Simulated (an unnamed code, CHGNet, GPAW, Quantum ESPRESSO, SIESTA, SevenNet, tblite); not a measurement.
## tblite on P3N5 (Imm2) (96 atoms): settings against a plane-wave reference

Wanted: tblite inputs and outputs for P3N5 (Imm2) (96 atoms), checked against a plane-wave reference.

Method: the method is named at each step, in tblite 0.8.0.

## 1. The structure

The cell holds 96 atoms: 36 P and 60 N. Cell: a = 7.839 Å, b = 12.872 Å, c = 8.801 Å, α = 90.0°, β = 90.0°, γ = 90.0°. It derives from P3N5 (Imm2), repeated 3×1×2. P3N5, space group Imm2, structure from the Crystallography Open Database, 3 x 1 x 2 conventional cells; positions as listed. Then every atom was moved at random, 0.02 Å r.m.s. a Cartesian component.

The yardstick, on the same geometry:

| Quantity | Value |
| --- | --- |
| method | Kohn-Sham DFT, PBE, PAW, plane waves (unnamed code); cutoff 420 eV, Γ point, fermi-dirac smearing of 0.05 eV; PAW set soft_2 |
| r.m.s. force component | 1.296 eV/Å |
| longest force | 3.88 eV/Å |
| pressure | 7.615 GPa |
| gap (highest filled to lowest empty level) | 2.546 eV |
| SCF cycles | 7 |
| time | 11 s on 4 threads of Arm Neoverse V2, shared host |
| CPU time | 42 s |

## 2. GFN1-xTB

Method: GFN1-xTB tight binding, diagonalisation.

File run.py:

```python
import numpy as np
from ase.io import read
from tblite.ase import TBLite

atoms = read("structure.xyz")
atoms.calc = TBLite(method="GFN1-xTB", electronic_temperature=580, accuracy=1.0, max_iterations=250, mixer_damping=0.1, verbosity=1)
energy = atoms.get_potential_energy()
forces = atoms.get_forces()
print(f"energy {energy:.6f} eV")
print("forces (eV/A)")
for i, (a, f) in enumerate(zip(atoms, forces)):
    print(f"{i:4d} {a.symbol:2s} {f[0]:10.5f} {f[1]:10.5f} {f[2]:10.5f}")
stress = -atoms.get_stress(voigt=False) * 160.21766
print("stress (GPa, compression positive)")
for row in stress:
    print(" ".join(f"{x:10.4f}" for x in row))
print("charges (e)")
print(np.array2string(atoms.get_charges(), precision=4, suppress_small=True, max_line_width=110, threshold=100000))
```

File structure.xyz:

```xyz
96
Lattice="7.83930 0.00000 0.00000 0.00000 12.87210 0.00000 0.00000 0.00000 8.80060" Properties=species:S:1:pos:R:3 pbc="T T T"
P 7.82997 4.12178 2.36455
P 0.01709 8.75831 2.37247
P 1.31481 10.55203 0.18736
P 1.28698 2.34041 0.17267
P 0.02070 0.03463 3.01517
P 1.29090 6.42305 0.78158
N 1.29646 5.07933 1.83510
N 1.30469 7.80693 1.87286
N 0.00196 11.51628 4.02073
N 7.80888 1.34810 4.02557
N 1.32516 12.87133 2.10405
N 7.81116 6.48548 4.34908
N 0.00862 2.87318 1.25215
N 0.03214 9.93456 1.24713
N 1.32241 9.34424 3.44323
N 1.28674 3.52245 3.44315
P 7.83420 4.10028 6.76150
P 7.79564 8.78173 6.76449
P 1.31246 10.54997 4.59823
P 1.30611 2.30784 4.60447
P 7.83271 12.87030 7.42832
P 1.31355 6.44969 5.24190
N 1.29662 5.04908 6.26075
N 1.31183 7.80307 6.26286
N 0.02924 11.50689 8.43907
N 0.01811 1.33484 8.47269
N 1.30242 0.00270 6.53357
N 0.03528 6.41558 8.71145
N 7.83483 2.90189 5.66926
N 7.83640 9.95039 5.64523
N 1.29733 9.31296 7.82417
N 1.31034 3.52567 7.85374
P 2.66967 4.08599 2.38927
P 2.59402 8.76539 2.39658
P 3.90523 10.54740 0.20567
P 3.86964 2.32985 0.16193
P 2.61401 0.00541 3.06974
P 3.91918 6.43142 0.83535
N 3.89888 5.10495 1.82551
N 3.91855 7.82096 1.84857
N 2.58924 11.51538 4.09281
N 2.59747 1.32428 4.03798
N 3.90483 12.86489 2.13388
N 2.67281 6.43270 4.32726
N 2.60469 2.92029 1.22795
N 2.61174 9.92954 1.24264
N 3.92396 9.32931 3.47263
N 3.92200 3.52696 3.41419
P 2.63275 4.07621 6.78746
P 2.60618 8.76899 6.80682
P 3.91432 10.50350 4.59022
P 3.92921 2.30668 4.61873
P 2.57129 12.86206 7.44768
P 3.94184 6.41764 5.24797
N 3.90930 5.08422 6.26339
N 3.95375 7.75969 6.26735
[... 36 atom lines left out ...]
N 5.22913 2.87215 5.64418
N 5.24614 9.96468 5.61408
N 6.53351 9.38428 7.85392
N 6.51940 3.54086 7.84512
```

Launch:

```console
> OMP_NUM_THREADS=1 python run.py > output.txt
```

The log of the run:

```text
------------------------------------------------------------
  cycle        total energy    energy error   density error
------------------------------------------------------------
      1     -272.7822442542  -2.7406475E+02   9.6835747E-01
      2     -283.7289797217  -1.0946735E+01   7.6613194E-01
      3     -284.6734096198  -9.4442990E-01   4.4319332E-01
      4     -257.4543378892   2.7219072E+01   6.8729338E-01
      5     -287.7946163227  -3.0340278E+01   5.3760194E-02
      6     -287.9289995153  -1.3438319E-01   2.6462581E-02
      7     -287.9637485885  -3.4749073E-02   1.2812208E-02
      8     -287.9645609414  -8.1235293E-04   1.0141590E-02
      9     -287.9666946657  -2.1337243E-03   7.7510393E-03
     10     -287.9698090819  -3.1144162E-03   1.6184708E-03
     11     -287.9699321512  -1.2306926E-04   5.7078312E-04
     12     -287.9699284662   3.6849837E-06   5.9408075E-04
     13     -287.9699380400  -9.5737772E-06   4.0641069E-04
     14     -287.9699406576  -2.6175976E-06   3.2318937E-04
     15     -287.9699438745  -3.2168553E-06   1.9808976E-04
     16     -287.9699455536  -1.6791704E-06   7.1328369E-05
     17     -287.9699458088  -2.5521598E-07   4.0456530E-06
------------------------------------------------------------
energy -7836.061359 eV
forces (eV/A)
   0 P     1.00062   -1.19115    1.69893
   1 P    -0.58820    0.50213    2.23440
   2 P    -0.59054   -1.76067    1.37862
   3 P     0.40918    0.04262    1.81466
   4 P    -0.89278   -1.19928    0.03322
   5 P     1.37450    0.30060    3.91581
   6 N     0.51970    1.30042   -0.32276
   7 N     0.05777   -3.04496   -1.37218
   8 N     0.09159    1.17835   -0.10164
   9 N     0.98152   -0.99470    0.15997
  10 N     0.20105    0.04788   -1.38423
  11 N     1.15471   -0.09027   -1.86542
  12 N    -0.33861   -0.17480   -0.07242
  13 N    -0.89149    1.62934   -1.22060
  14 N    -0.42356   -0.41431    0.12177
  15 N     0.76702    0.47964   -0.23570
  16 P     0.08338   -0.26275    2.36581
  17 P     1.83574   -0.03423    2.20551
  18 P    -0.40191   -0.84380    1.13130
  19 P    -0.33797    1.08238    0.81933
  20 P    -0.26811    0.04915    1.44717
  21 P     0.28847   -0.24103    0.21308
  22 N     0.67672    2.33612   -1.08817
  23 N    -0.33577   -2.17319   -1.00221
[...]
88 N     0.08771    0.72151    0.05551
  89 N     0.06624   -1.63306   -0.77047
  90 N     0.87761   -0.00885   -2.61076
  91 N     0.13444    0.06032   -1.29461
  92 N     0.11701   -0.56250   -0.48825
  93 N    -0.23935   -0.24482    0.88106
  94 N    -0.03121   -1.72443   -1.21477
  95 N     0.48759    0.61563   -0.40138
stress (GPa, compression positive)
   20.2415     0.4686     1.0934
    0.4686    16.7451     0.3456
    1.0934     0.3456    16.9556
charges (e)
[ 0.4211  0.4198  0.4196  0.4211  0.4086  0.409  -0.237  -0.2273 -0.2378 -0.2057 -0.2966 -0.3012 -0.2511
 -0.2609 -0.2576 -0.2715  0.4201  0.4211  0.4186  0.4165  0.4103  0.4083 -0.2231 -0.2262 -0.2211 -0.2247
 -0.2868 -0.2736 -0.2581 -0.2452 -0.262  -0.2629  0.4195  0.4222  0.4197  0.4193  0.408   0.4113 -0.2123
 -0.2241 -0.2204 -0.2105 -0.2974 -0.2946 -0.2546 -0.2571 -0.2567 -0.2378  0.4195  0.4186  0.4211  0.4174
  0.4083  0.4095 -0.2275 -0.2328 -0.2054 -0.2167 -0.3069 -0.2862 -0.2439 -0.2565 -0.2565 -0.2514  0.4167
  0.4191  0.4188  0.4208  0.4084  0.4072 -0.2079 -0.2197 -0.2299 -0.2086 -0.3039 -0.2826 -0.279  -0.2415
 -0.2533 -0.2606  0.4196  0.4189  0.4213  0.4199  0.4103  0.4096 -0.2226 -0.2172 -0.2228 -0.2371 -0.2946
 -0.2952 -0.2504 -0.2642 -0.2515 -0.2567]
```

Banners, paths, timers and routine set-up lines are dropped from the logs unmarked, and long logs keep their key lines alone; longer cuts are marked.

Against the reference:

```yaml
r_m_s_force_component: 1.134 eV/Å
r_m_s_difference_of_force_components: 752.5 meV/Å
longest_difference_of_force_vectors: 2936 meV/Å
force_difference_over_r_m_s_force: 58.07 %
slope_of_forces_against_the_reference_s: 0.7145
correlation_of_force_components: 0.8163
pressure: 17.98 GPa
pressure_difference: 10.37 GPa
```

Length of the force difference by element (eV/Å):

| element | atoms | mean | most |
| --- | --- | --- | --- |
| N | 60 | 1.2 | 2.9 |
| P | 36 | 0.84 | 1.2 |

The surroundings of N39, picked at random, nearest first, numbered as they follow in the input and with coordinates relative to it.

| atom | x | y | z | distance (Å) | bonds | Mulliken charge (e) | Fx | Fy | Fz (eV/Å) |
| --- | --- | --- | --- | --- | --- | --- | --- | --- | --- |
| N39 | 0.00 | 0.00 | 0.00 | 0.00 | 3 | -0.21 | 0.87 | 0.68 | 0.31 |
| P38 | 0.02 | 1.33 | -0.99 | 1.66 | 4 | 0.41 | 1.42 | 0.87 | 1.16 |
| P33 | -1.23 | -1.02 | 0.56 | 1.69 | 5 | 0.42 | -2.76 | 0.15 | 1.04 |
| P65 | 1.31 | -0.96 | 0.60 | 1.74 | 5 | 0.42 | 0.90 | -1.44 | -0.01 |
| N48 | 0.02 | -1.58 | 1.59 | 2.24 | 3 | -0.24 | 0.22 | -0.17 | 1.02 |
| N7 | -2.60 | -0.03 | 0.01 | 2.60 | 3 | -0.24 | 0.52 | 1.30 | -0.32 |
| N45 | -1.29 | -2.18 | -0.60 | 2.61 | 3 | -0.25 | 0.03 | -0.86 | -0.40 |
| N60 | -1.27 | 1.34 | -1.85 | 2.62 | 2 | -0.29 | -0.20 | 0.10 | -3.53 |
| N71 | 2.64 | -0.02 | 0.07 | 2.64 | 3 | -0.21 | -0.30 | 2.31 | -1.04 |
| N77 | 1.34 | -2.20 | -0.59 | 2.65 | 3 | -0.28 | -0.62 | 0.40 | 0.53 |
| N92 | 1.34 | 1.31 | -1.91 | 2.67 | 2 | -0.30 | 0.13 | 0.06 | -1.29 |
| N40 | 0.02 | 2.72 | 0.02 | 2.72 | 3 | -0.22 | 0.13 | -2.22 | -0.88 |

Atoms are counted from 1 here, from 0 in the log.

Forces lie 58 % from the reference's.

## 3. GFN2-xTB

Method: GFN2-xTB tight binding, diagonalisation.

run.py, as its differences from that of step 2:

```diff
@@ -5,3 +5,3 @@
 atoms = read("structure.xyz")
-atoms.calc = TBLite(method="GFN1-xTB", electronic_temperature=580, accuracy=1.0, max_iterations=250, mixer_damping=0.1, verbosity=1)
+atoms.calc = TBLite(method="GFN2-xTB", electronic_temperature=580, accuracy=1.0, max_iterations=250, mixer_damping=0.1, verbosity=1)
 energy = atoms.get_potential_energy()
```

structure.xyz is that of step 2.

The log of the run:

```text
------------------------------------------------------------
  cycle        total energy    energy error   density error
------------------------------------------------------------
      1     -265.2561865688  -2.6768014E+02   4.2679970E-01
      2     -267.9569591400  -2.7007726E+00   3.6302011E-01
      3     -267.6048851954   3.5207394E-01   1.7428579E-01
[... lines left out ...]
  94 N    -0.03231   -1.64685   -1.26717
  95 N     0.51990    0.45045   -0.45955
stress (GPa, compression positive)
   13.5760     0.4059     1.3832
    0.4059     2.5106     0.3950
    1.3832     0.3950     3.0191
charges (e)
[ 0.4705  0.4514  0.4489  0.4745  0.4952  0.5052 -0.2753 -0.2506 -0.263  -0.2377 -0.3459 -0.3527 -0.292
 -0.2954 -0.2889 -0.3223  0.4787  0.4652  0.4494  0.4737  0.5201  0.5055 -0.2605 -0.2563 -0.2516 -0.2567
 -0.3424 -0.3242 -0.3067 -0.2752 -0.2957 -0.3109  0.4786  0.4587  0.4581  0.4672  0.5023  0.5195 -0.2429
 -0.2508 -0.2443 -0.2429 -0.3468 -0.3453 -0.2938 -0.287  -0.2897 -0.2775  0.4811  0.4474  0.4495  0.4842
  0.5227  0.5049 -0.2627 -0.2583 -0.2313 -0.2498 -0.3612 -0.3359 -0.2922 -0.2841 -0.2886 -0.2962  0.4719
  0.4488  0.4598  0.462   0.4947  0.5147 -0.2408 -0.2449 -0.2558 -0.2423 -0.3524 -0.331  -0.327  -0.274
 -0.2839 -0.3082  0.4785  0.4429  0.4504  0.4884  0.4928  0.5089 -0.256  -0.2385 -0.2471 -0.2715 -0.3446
 -0.3503 -0.3007 -0.2949 -0.2793 -0.2977]
```

Against the reference:

```yaml
r_m_s_force_component: 1.095 eV/Å
r_m_s_difference_of_force_components: 626.8 meV/Å
longest_difference_of_force_vectors: 2094 meV/Å
force_difference_over_r_m_s_force: 48.37 %
slope_of_forces_against_the_reference_s: 0.7402
correlation_of_force_components: 0.8758
pressure: 6.369 GPa
pressure_difference: -1.246 GPa
```

Against the first run (58 %), the force difference from the reference is 48 %.

## 4. All runs compared

Differences are against the plane-wave reference, forces as r.m.s. over components; share is that over the reference's r.m.s. force, slope the least-squares factor from reference forces to these. Total energies of different programs have different zeros and aren't compared.

| run | Δ force, r.m.s. (meV/Å) | share (%) | slope | Δ pressure (GPa) | cores | CPU time | memory (GiB) |
| --- | --- | --- | --- | --- | --- | --- | --- |
| reference | - | - | - | - | 4 | 42 s | 1.1 |
| tblite GFN1-xTB | 752 | 58.1 | 0.715 | 10.4 | 1 | - | - |
| tblite GFN2-xTB | 627 | 48.4 | 0.740 | -1.25 | 1 | - | - |

CPU time is summed over cores on a shared host, where runs went side by side, so it is rough. Memory under MPI is the largest rank's times the ranks.

## 5. What came out

* nearest in forces: tblite GFN2-xTB, 48 %

Tight binding differs by 48 % (tblite GFN2-xTB) to 58 % (tblite GFN1-xTB); it is another model, with fitted parameters of its own, and the xTB methods hold dispersion. Of the electronic-structure runs, tblite GFN2-xTB comes nearest, at 48 %. Periodic xTB results under one method name differ between programs and library versions. The reference's stress is far from hydrostatic: its diagonal is 13.4, 7.5, 2.0 GPa, compression counted positive. The reference's pressure of 7.6 GPa belongs to a cell and atoms that aren't relaxed at this level. The electronic-structure runs sample only Γ, in a cell whose shortest periodic width is 8 Å.

[Also dropped from logs without a mark: logging warnings of Python, and SIESTA's first energy breakdown and zero terms.]

[Logs are printed without paths, hosts, clocks, repeated set-up lines and the standing remarks that a program may print on its own settings, such as how far it seeks lower states.]

[Hosts, paths, dates, database ids (printed as entryN), source tags and the programs' standing remarks are cut or masked in the printed files.]

[This study's Quantum ESPRESSO runs used version 7.5.]
